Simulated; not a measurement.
## CaS (Oldhamite, Fm-3m): a volume series of phonon spectra

Which modes of CaS (Oldhamite) drive its thermal expansion?

What experiment has found for this phase:
- heat capacity C_P per formula unit 47.4 J/mol/K near room temperature (given in “High-Throughput Prediction of Finite-Temperature Properties using the Quasi-Harmonic Approximation”, 2016, arXiv:1603.06924)

Method: DFT LDA, scalar-relativistic, plane waves, PAW.

The database entry behind the starting cell differs from later determinations by our own check (0.1 to 0.3 % short, probably kX units), so it need not match the best structure at ambient conditions.

### Step 1. The structure

The structure is cubic, space group Fm-3m (No. 225). The conventional cell has a = 5.686 Å, b = 5.686 Å, c = 5.686 Å, α = 90.00°, β = 90.00°, γ = 90.00°. Nearest to Ca lie 6 S at 2.84 Å. S has 6 Ca at 2.84 Å nearest. Farther neighbours and most contacts between anions are not listed.

### Step 2. Probe on a coarse mesh

A cheap single point shows whether the cell is a metal or an insulator and how far it is from rest; that sets the k-mesh and the occupations of what follows.

The input, input.yaml:

```yaml
crystal:
  lattice:
    - [0.0, 2.843, 2.843]
    - [2.843, 0.0, 2.843]
    - [2.843, 2.843, 0.0]
  atoms:
    - { symbol: Ca, position: [0.0, 0.0, 0.0] }
    - { symbol: S, position: [0.5, 0.5, 0.5] }
kpoints:
  mp_grid: { grid: [6, 6, 6] }
hamiltonian:
  xc: lda
scf:
  occupations: { method: gaussian, width: 0.1 }
output:
  forces: true
  stress: true
  eigenvalues: true
```

The run is started by

```bash
$ dft run input.yaml --threads 4 --pin off --max-ram 16384MiB --backend cpu --events-out ev --progress --plain --runs-dir out
```

Numbers of over 12 decimals in the logs are rounded to 6 here.

Output:

```text
Engine: dft, x86_64-unknown-linux-gnu
Pseudopotentials: kind: paw
Pseudopotential: Ca, paw, valence charge 10, recommended cutoff 420 eV (normal), Ca.paw
Pseudopotential: S, paw, valence charge 6, recommended cutoff 420 eV (normal), S.paw
Functional definition: SPW92
  exchange = slater_x
  correlation = pw_c
Crystal: 2 atoms, lattice volume = 45.958 Å³
Basis set: ecut = 420 eV, 893 PW (Γ)
Bands: 12, of which v1, the nominal top of the filled ones, is band 8 counted from 1 (7 counted from 0)
Symmetry: 48 space group operations
Space group: Fm-3m (ITA 225), of the structure as read, at distance tolerance 3.6e-5 Å
k-points: 16 of 216
Non-local potential: Ca, projectors of the file, l = 0: 3, l = 1: 2, l = 2: 2
Non-local potential: S, projectors of the file, l = 0: 2, l = 1: 2, l = 2: 2
PAW form: soft (Blöchl's): semilocal exchange-correlation on the pseudo side does not see the compensation charge
PAW frozen core: Ca, regenerated for the run's functional, and the local potential with it (the file was generated under x = pbe(κ = 0.804, μ = 0.219515), c = pbe(β = 0.066725))
PAW frozen core: S, regenerated for the run's functional, and the local potential with it (the file was generated under x = pbe(κ = 0.804, μ = 0.219515), c = pbe(β = 0.066725))
PAW one-centre angular grid: Ca, 110 points (default); XC on 64 Gauss nodes
PAW one-centre angular grid: S, 110 points (default); XC on 64 Gauss nodes
Initial density: superposition of atomic densities (neutral atoms: chi_scale 0, normalization atom), corrected by the library's trained network
Initial wavefunctions: pseudopotential atomic-orbital guess
Functional: x = slater, c = lda
SCF iter   1: F=—  HF=-2646.667741 eV  |F-HF|=—  |Δ(HF+E_count)|=         —  Δρ=5.77e-3  dr2=1.58e-2  ethr=1.77e-3  ⟨swp⟩=6.6  Hψ=1287  notcnv=0
preconditioner: auto → none  [insulator: Δε(μ)=2.050 eV  Ē_g=16.076 eV  σ=0.100 eV  W_gap=1.00  n_scr=14 (ndim 8)  ℏωp=20.5 eV  f_vac=0.000  D(μ)=0.00/eV (n_scr^D=0)  ε∞_Penn≈2.6]
SCF iter   2: F=—  HF=-2646.663450 eV  |F-HF|=—  |Δ(HF+E_count)|=   4.29e-3  Δρ=2.64e-3  dr2=1.53e-3  ethr=9.88e-5  ⟨swp⟩=2.1  Hψ=365  notcnv=0
SCF iter   3: F=—  HF=-2646.663099 eV  |F-HF|=—  |Δ(HF+E_count)|=   3.51e-4  Δρ=1.02e-3  dr2=3.29e-4  ethr=9.54e-6  ⟨swp⟩=2.8  Hψ=291  notcnv=0
SCF iter   4: F=—  HF=-2646.663024 eV  |F-HF|=—  |Δ(HF+E_count)|=   7.49e-5  Δρ=1.40e-4  dr2=6.18e-6  ethr=2.06e-6  ⟨swp⟩=1.9  Hψ=233  notcnv=0
SCF iter   5: F=—  HF=-2646.663025 eV  |F-HF|=—  |Δ(HF+E_count)|=   4.78e-7  Δρ=1.74e-5  dr2=4.43e-8  ethr=3.86e-8  ⟨swp⟩=2.0  Hψ=253  notcnv=0
SCF iter   6: F=-2646.663025 eV  HF=-2646.663025 eV  |F-HF|=1.05e-9  |Δ(HF+E_count)|=   9.49e-9  Δρ=2.20e-6  dr2=1.50e-9  ethr=2.77e-10  ⟨swp⟩=2.0  Hψ=651  notcnv=0
SCF 1 converged in 6 iterations: F = -2646.663025 eV  dr2 = 1.50e-9
  greatest PAW one-centre occupation: 0.996 electrons in one spin orbital (limit 2), on the Ca atom at site 0 (counted from 0), in its partial waves of l = 0
SCF converged after 6 iterations
Free energy (F): -2646.663025 eV
Harris-Foulkes:  -2646.663025 eV  (|F-HF|=1.05e-9)
Internal energy: -2646.663025 eV  (E = F + TS)
E sigma→0 (E₀):  -2646.663025 eV
Fermi energy:    6.859407 eV
--- Per-component energies (eV) ---
  E_band       = -136.125386
  E_kinetic    = 385.766369
  E_local      = -824.803296  (includes V_loc(G=0)·N_el)
  E_nonlocal   = 96.031413
  E_hartree    = 268.863203
  E_xc         = -232.785393
  E_vxc        = -259.455882  (∫ρ·V_xc dr)
  E_paw        = -1385.037590  (= ΣΔE_a)
  E_vpaw       = -71.389770  (= ΣTr[D̂ρ^β])
  E_aug_tail   = -0.000003  (compensation charges beyond the density's cutoff)
  E_ewald      = -955.134092
  E_core_change = 0.436363  (= ΣΔE_core)
  E_smearing   = -0.000000  (= −TS)
  E_closure    = 0.000000  (closes the sum)
  Σ components = -2646.663025   (vs F -2646.663025, Δ=0.00e0)
--- Forces (eV/Å), atoms counted from 1 ---
  atom   1  Ca    -0.00000000     0.00000000    -0.00000000
  atom   2  S      0.00000000     0.00000000     0.00000000
  max |Σ_I F_I| component: 4.11e-30 eV/Å
--- Stress (GPa, compression-positive) ---
       -3.832144      -0.000000      -0.000000
        0.000000      -3.832144      -0.000000
       -0.000000       0.000000      -3.832144
  P = ⅓ Tr σ = -3.8321 GPa (-38.321 kbar)
--- Band table (eV; the first three rows and the last of 16) ---
  k-point 0: bands = [... 4 lower, -5.5294, 5.7897, 5.7897, 5.7897, 9.6921, 9.7542, 9.7542, 9.7542]
  k-point 1: bands = [... 4 lower, -5.3369, 4.6985, 5.4053, 5.4053, 9.7567, 10.1493, 10.1493, 10.9679]
  k-point 2: bands = [... 4 lower, -4.9185, 3.2158, 4.8267, 4.8267, 10.1245, 11.0899, 11.0899, 12.2894]
  k-point 15: bands = [... 4 lower, -4.7958, 3.6771, 4.3404, 4.3621, 9.2741, 11.5226, 11.5294, 12.1792]
```

Run time: 1.3 s. Hardware: 4 threads of Intel Xeon Platinum 8488C (Sapphire Rapids), shared host; peak memory 0.33 GiB; 1.7 s of CPU time.

The column dr2 measures how far the density is from self-consistency, as an energy; F and HF (Harris–Foulkes) agree once it is small.

Numbers from this step:

```
pressure          : -3.832 GPa
gap on the k-mesh : 2.139 eV
volume per atom   : 22.98 Å³
```

The start is under -3.8 GPa at this level and looks like an insulator or semiconductor on this mesh.

### Step 3. Finding the static equilibrium

Phonons are second derivatives about a minimum, so cell and atoms are relaxed first, inside the symmetry of the start.

input.yaml, the sections that differ from step 2:

```yaml
kpoints:
  mp_grid: { grid: [8, 8, 8] }
scf:
  occupations: { method: gaussian, width: 0.02 }
output:
  forces: true
  stress: true
  eigenvalues: true
  write_density: true
  write_potential: true
  elf: true
  volumetric_format: npy
relax:
  adjacent_minimum: "off"
  f_tol: 0.005
  max_steps: 80
  cell: { stress_tol: 0.05 }
# crystal, hamiltonian: as in step 2
```

Output:

```text
[...]
Crystal: 2 atoms, lattice volume = 45.958 Å³
Basis set: ecut = 420 eV, 893 PW (Γ)
Bands: 12, of which v1, the nominal top of the filled ones, is band 8 counted from 1 (7 counted from 0)
Symmetry: 48 space group operations
[...]
k-points: 29 of 512
[...]
SCF iter   1: F=—  HF=-2646.668593 eV  |F-HF|=—  |Δ(HF+E_count)|=         —  Δρ=5.78e-3  dr2=1.58e-2  ethr=1.77e-3  ⟨swp⟩=7.4  Hψ=2483  notcnv=0
[...]
SCF iter   6: F=-2646.663669 eV  HF=-2646.663669 eV  |F-HF|=1.59e-9  |Δ(HF+E_count)|=   1.08e-8  Δρ=2.59e-6  dr2=2.29e-9  ethr=3.24e-10  ⟨swp⟩=5.6  Hψ=1866  notcnv=0
SCF 1 converged in 6 iterations: F = -2646.663669 eV  dr2 = 2.29e-9
[...]
relax step   1: F+E_penalty+E_count = -2646.66366882 eV  Δ(F+E_penalty+E_count) = +0.000e0 eV  max|allowed force component| = 2.514e-30 eV/Å  Δτ_max = 0.0000 Å  P = -3.841 GPa  Ω = 45.958 Å³  (6 SCF iters, dr2 threshold 1.00e-7 eV, accepted)
Crystal: 2 atoms, lattice volume = 41.470 Å³
Basis set: ecut = 420 eV, 869 PW (Γ)
[...]
iter 1 solved again at ethr=5.21e-5 eV; its pass at ethr=3.10e-3 eV (dr2=8.34e-3 eV) is discarded
[...]
SCF iter   5: F=-2646.687251 eV  HF=-2646.687251 eV  |F-HF|=1.68e-8  |Δ(HF+E_count)|=   2.25e-7  Δρ=2.93e-5  dr2=1.04e-7  ethr=1.25e-9  ⟨swp⟩=6.8  Hψ=2135  notcnv=0
SCF 2 converged in 5 iterations: F = -2646.687251 eV  dr2 = 1.04e-7
relax step   2: F+E_penalty+E_count = -2646.68725077 eV  Δ(F+E_penalty+E_count) = -2.358e-2 eV  max|allowed force component| = 2.334e-30 eV/Å  Δτ_max = 0.0000 Å  P = +2.758 GPa  Ω = 41.470 Å³  energy of the carried Pulay correction = +1.836e-4 eV  (5 SCF iters, dr2 threshold 2.00e-7 eV, accepted)
Crystal: 2 atoms, lattice volume = 43.234 Å³
[...]
SCF iter   5: F=-2646.700315 eV  HF=-2646.700315 eV  |F-HF|=2.88e-9  |Δ(HF+E_count)|=   5.22e-8  Δρ=1.28e-5  dr2=2.19e-8  ethr=1.25e-9  ⟨swp⟩=9.0  Hψ=2479  notcnv=0
SCF 3 converged in 5 iterations: F = -2646.700315 eV  dr2 = 2.19e-8
relax step   3: F+E_penalty+E_count = -2646.70031476 eV  Δ(F+E_penalty+E_count) = -1.306e-2 eV  max|allowed force component| = 1.854e-29 eV/Å  Δτ_max = 0.0000 Å  P = -0.265 GPa  Ω = 43.234 Å³  energy of the carried Pulay correction = +1.092e-4 eV  (5 SCF iters, dr2 threshold 2.00e-7 eV, accepted)
[...]
relax step   4: F+E_penalty+E_count = -2646.70046218 eV  Δ(F+E_penalty+E_count) = -1.474e-4 eV  max|allowed force component| = 2.021e-30 eV/Å  Δτ_max = 0.0000 Å  P = -0.015 GPa  Ω = 43.074 Å³  energy of the carried Pulay correction = +1.158e-4 eV  (4 SCF iters, dr2 threshold 1.75e-7 eV, accepted)
[...]
SCF iter   1: F=—  HF=-2646.700360 eV  |F-HF|=—  |Δ(HF+E_count)|=         —  Δρ=3.52e-5  dr2=9.68e-8  ethr=8.64e-7  ⟨swp⟩=2.5  Hψ=3330  notcnv=0
eigensolver tolerance schedule: the retry pair's looser diagonalisation over-reported the residual by 1425.74 of it (diagonalisation noise at 0.66 of the residual, at the tolerance the schedule requests for it); recorded, not acted on — ethr = c·dr2/N_el stays at c = 1.0e-1
[...]
SCF iter   2: F=—  HF=-2646.700361 eV  |F-HF|=—  |Δ(HF+E_count)|=   9.26e-7  Δρ=1.91e-5  dr2=4.77e-8  ethr=6.05e-10  ⟨swp⟩=2.5  Hψ=602  notcnv=0
[...]
SCF iter   6: F=-2646.700361 eV  HF=-2646.700361 eV  |F-HF|=1.82e-12  |Δ(HF+E_count)|=  9.09e-13  Δρ=5.98e-8  dr2=1.62e-12  ethr=1.00e-12  ⟨swp⟩=5.6  Hψ=1303  notcnv=0
SCF 5 converged in 6 iterations: F = -2646.700361 eV  dr2 = 1.62e-12
relax step   5: F+E_penalty+E_count = -2646.70036133 eV  Δ(F+E_penalty+E_count) = +1.009e-4 eV  max|allowed force component| = 1.890e-30 eV/Å  Δτ_max = 0.0000 Å  P = -0.016 GPa  Ω = 43.074 Å³  stress off target by 1.61e-2 GPa  SCF on the basis re-selected at this cell (its energy is not comparable with the rows above)  (6 SCF iters)
basis re-selected at this cell: Δ(F+E_penalty+E_count) = +1.009e-4 eV, ΔP = -0.001 GPa vs the last step (what re-selecting the basis moved, of the pressure what is left beyond the Pulay correction that the steps carried, after the strain that the cell walked since its last selection, with what the two solves' SCF thresholds leave and, on support functions, any second-order correction that the steps lacked; it is no m [...]
SCF converged after 6 iterations
Free energy (F): -2646.700361 eV
[...]
Internal energy: -2646.700361 eV  (E = F + TS)
E sigma→0 (E₀):  -2646.700361 eV
Fermi energy:    7.477211 eV
[...]
--- Stress (GPa, compression-positive) ---
       -0.016112      -0.000000      -0.000000
       -0.000000      -0.016112      -0.000000
       -0.000000      -0.000000      -0.016112
  P = ⅓ Tr σ = -0.0161 GPa (-0.161 kbar)
--- Band table (eV; the first three rows and the last of 29) ---
  k-point 0: bands = [... 4 lower, -5.0526, 6.4900, 6.4900, 6.4900, 10.4278, 10.4278, 10.4278, 10.8151]
  k-point 1: bands = [... 4 lower, -4.9213, 5.7553, 6.2195, 6.2195, 10.4700, 10.6813, 10.6813, 11.5943]
  k-point 2: bands = [... 4 lower, -4.5872, 4.4725, 5.7037, 5.7037, 10.6189, 11.3209, 11.3209, 12.7388]
  k-point 28: bands = [... 4 lower, -4.1821, 4.5347, 4.5347, 4.7503, 11.1982, 11.1982, 12.5111, 13.0642]
--- Relaxed structure (4 steps of the walk, 4 accepted, 1 SCFs on fresh bases) ---
  F+E_penalty+E_count = -2646.70036133 eV   max|allowed force component| = 1.890e-30 eV/Å   (the final SCF, on the basis selected at the relaxed cell)
  cell:  # Å, volume = 43.0738 Å³
    - [0, 2.782239, 2.782239]
    - [2.782239, 0, 2.782239]
    - [2.782239, 2.782239, 0]
  atoms:
    - { symbol: Ca, position: [0, 0, 0] }
    - { symbol: S, position: [0.5, 0.5, 0.5] }
```

Run time: 2.4 s. Hardware: 4 threads; peak memory 0.38 GiB.

The steps of the relaxation:

| step | energy less that of the first step (eV) | largest force component (eV/Å) | pressure (GPa) | volume (Å³) |
| --- | --- | --- | --- | --- |
| 1 | 0.0000 | 0.0000 | -3.84 | 45.96 |
| 2 | -0.0236 | 0.0000 | 2.76 | 41.47 |
| 3 | -0.0366 | 0.0000 | -0.26 | 43.23 |
| 4 | -0.0368 | 0.0000 | -0.02 | 43.07 |
| 5* | -0.0367 | 0.0000 | -0.02 | 43.07 |

Relaxation steps marked * repeat the geometry before them on a plane-wave basis chosen anew for their cell, so energy and pressure can jump there.

The run keeps the 48 symmetry operations that it works with, so distortions that break them were not tested.

| conventional cell, symmetrised | before | after | change |
| --- | --- | --- | --- |
| a (Å) | 5.686 | 5.564 | -2.1 % |
| b (Å) | 5.686 | 5.564 | -2.1 % |
| c (Å) | 5.686 | 5.564 | -2.1 % |
| volume (Å³/atom) | 22.98 | 21.54 | -6.3 % |

The relaxed structure:

```xyz
2
Lattice="0.0000 2.7822 2.7822 2.7822 0.0000 2.7822 2.7822 2.7822 0.0000" Properties=species:S:1:pos:R:3 pbc="T T T"
Ca    0.0000    0.0000    0.0000
S     2.7822    2.7822    2.7822
```

This step gave:

```yaml
pressure: -0.01611 GPa
gap_on_the_k_mesh: 1.974 eV
volume_per_atom: 21.54 Å³
```

ELF in the ac plane of the conventional cell at fractional y = 0.000, with atoms of Ca and S within 0.2 Å of it. It is the smooth field of the valence electrons, not physical close to the nuclei.

Ten even steps from '0' (0.05) to '9' (0.84), each cell a mean:
```
995179725993389
972069999982158
310047999861013
332012333310123
997300132001689
999602798503899
379616999823995
069717999933992
699615999713997
999501576202799
765200111001467
110025676630001
641059999972025
994169967993179
996179603993399
```
Columns run along a (5.6 Å), rows up along c (5.6 Å), edges of the conventional cell, whose origin can differ from the input's. Atoms in or near the plane, at fractional coordinates: Ca at (0.00, 0.00), Ca at (0.50, 0.50), S at (0.50, 0.00), S at (0.00, 0.50).

Valence density in the ac plane of the conventional cell at fractional y = 0.000, with atoms of Ca and S within 0.2 Å of it. It is the smooth field of the valence electrons, not physical close to the nuclei.

Ten even steps from '_' (0.1 e/Å³) to '@' (6.5 e/Å³), each cell a mean:
```
%%==..____....__....______::##
--..________......________..::
______________________________
______________________________
______________________________
....________..--::__________..
......____..==%%**::______....
__....____..**@@%%--______..__
....________--**==..______....
..____________....__________..
______________________________
______________________________
..____________....__________..
++--________........______..==
@@++..____....__....______--%%
```
Columns run along a (5.6 Å), rows up along c (5.6 Å), edges of the conventional cell, whose origin can differ from the input's. Atoms in or near the plane, at fractional coordinates: Ca at (0.00, 0.00), Ca at (0.50, 0.50), S at (0.50, 0.00), S at (0.00, 0.50).

Electrostatic potential energy in the ac plane of the conventional cell at fractional y = 0.000, with atoms of Ca and S within 0.2 Å of it. With pseudopotentials it is smooth inside the atoms' cores, unlike the true potential.

Ten even steps from '0' (-56 eV) to '9' (10 eV), each cell a mean:
```
027997444599840
468999655899974
889999989999998
999999999999999
899999888999999
579998645799985
447997201589954
547996100489854
458997412689964
789998767899997
999999999999999
999999999999999
679999877999987
247998544799862
026997454589840
```
Columns run along a (5.6 Å; values clipped at the 3rd and 97th percentile), rows up along c (5.6 Å), edges of the conventional cell, whose origin can differ from the input's. Atoms in or near the plane, at fractional coordinates: Ca at (0.00, 0.00), Ca at (0.50, 0.50), S at (0.50, 0.00), S at (0.00, 0.50).

The relaxation ends with a pressure of -0.02 GPa.

### Step 4. Relaxing to small residual forces and stress

The thresholds are tightened for a last relaxation ahead of the phonons, and where mesh or smearing change with them the cell follows.

The input, input.yaml:

```yaml
crystal:
  lattice:
    - [0.0, 2.7822386411, 2.7822386411]
    - [2.7822386411, 0.0, 2.7822386411]
    - [2.7822386411, 2.7822386411, 0.0]
  atoms:
    - { symbol: Ca, position: [0.0, 0.0, 0.0] }
    - { symbol: S, position: [0.5, 0.5, 0.5] }
kpoints:
  mp_grid: { grid: [8, 8, 8] }
hamiltonian:
  xc: lda
scf:
  occupations: { method: fixed }
output:
  forces: true
  stress: true
  eigenvalues: true
relax:
  adjacent_minimum: "off"
  f_tol: 0.001
  max_steps: 60
  cell: { stress_tol: 0.01 }
```

Output:

```text
[...]
Crystal: 2 atoms, lattice volume = 43.074 Å³
Basis set: ecut = 420 eV, 869 PW (Γ)
Bands: 12, of which v1, the nominal top of the filled ones, is band 8 counted from 1 (7 counted from 0)
Symmetry: 48 space group operations
[...]
k-points: 29 of 512
[...]
k-point 28: bands = [... 4 lower, -4.1785, 4.5383, 4.5383, 4.7537, 11.2028, 11.2028, 12.5165, 13.0701]
--- Relaxed structure (2 steps of the walk, 2 accepted, 1 SCFs on fresh bases) ---
[...]
cell:  # Å, volume = 43.0573 Å³
    - [0, 2.781884, 2.781884]
    - [2.781884, 0, 2.781884]
    - [2.781884, 2.781884, 0]
  atoms:
    - { symbol: Ca, position: [0, 0, 0] }
    - { symbol: S, position: [0.5, 0.5, 0.5] }
[key lines of the parts left out:]
SCF converged after 7 iterations
Free energy (F): -2646.700362 eV
Fermi energy:    6.494332 eV
P = ⅓ Tr σ = 0.0097 GPa (0.097 kbar)
```

The job ended after 0.76 s (4 threads; peak memory 0.36 GiB).

Little changed from the start: no atom moved by 0.005 Å and no cell edge by 0.1 %.

Numbers from this step:

* pressure: 0.009718 GPa
* gap on the k-mesh: 1.973 eV
* volume per atom: 21.53 Å³

The residual pressure is 0.0097 GPa, small enough for phonons.

[end of part 1 of 4]

[Logs are printed without paths, hosts, clocks, repeated set-up lines and the standing remarks that a program may print on its own settings, such as how far it seeks lower states.]

[Hosts, paths, dates, database ids (printed as entryN), source tags and the programs' standing remarks are cut or masked in the printed files.]

[A step with changed settings may run another functional than the one named; its input shows which.]

[Of the runs on displaced cells, only some may be shown.]
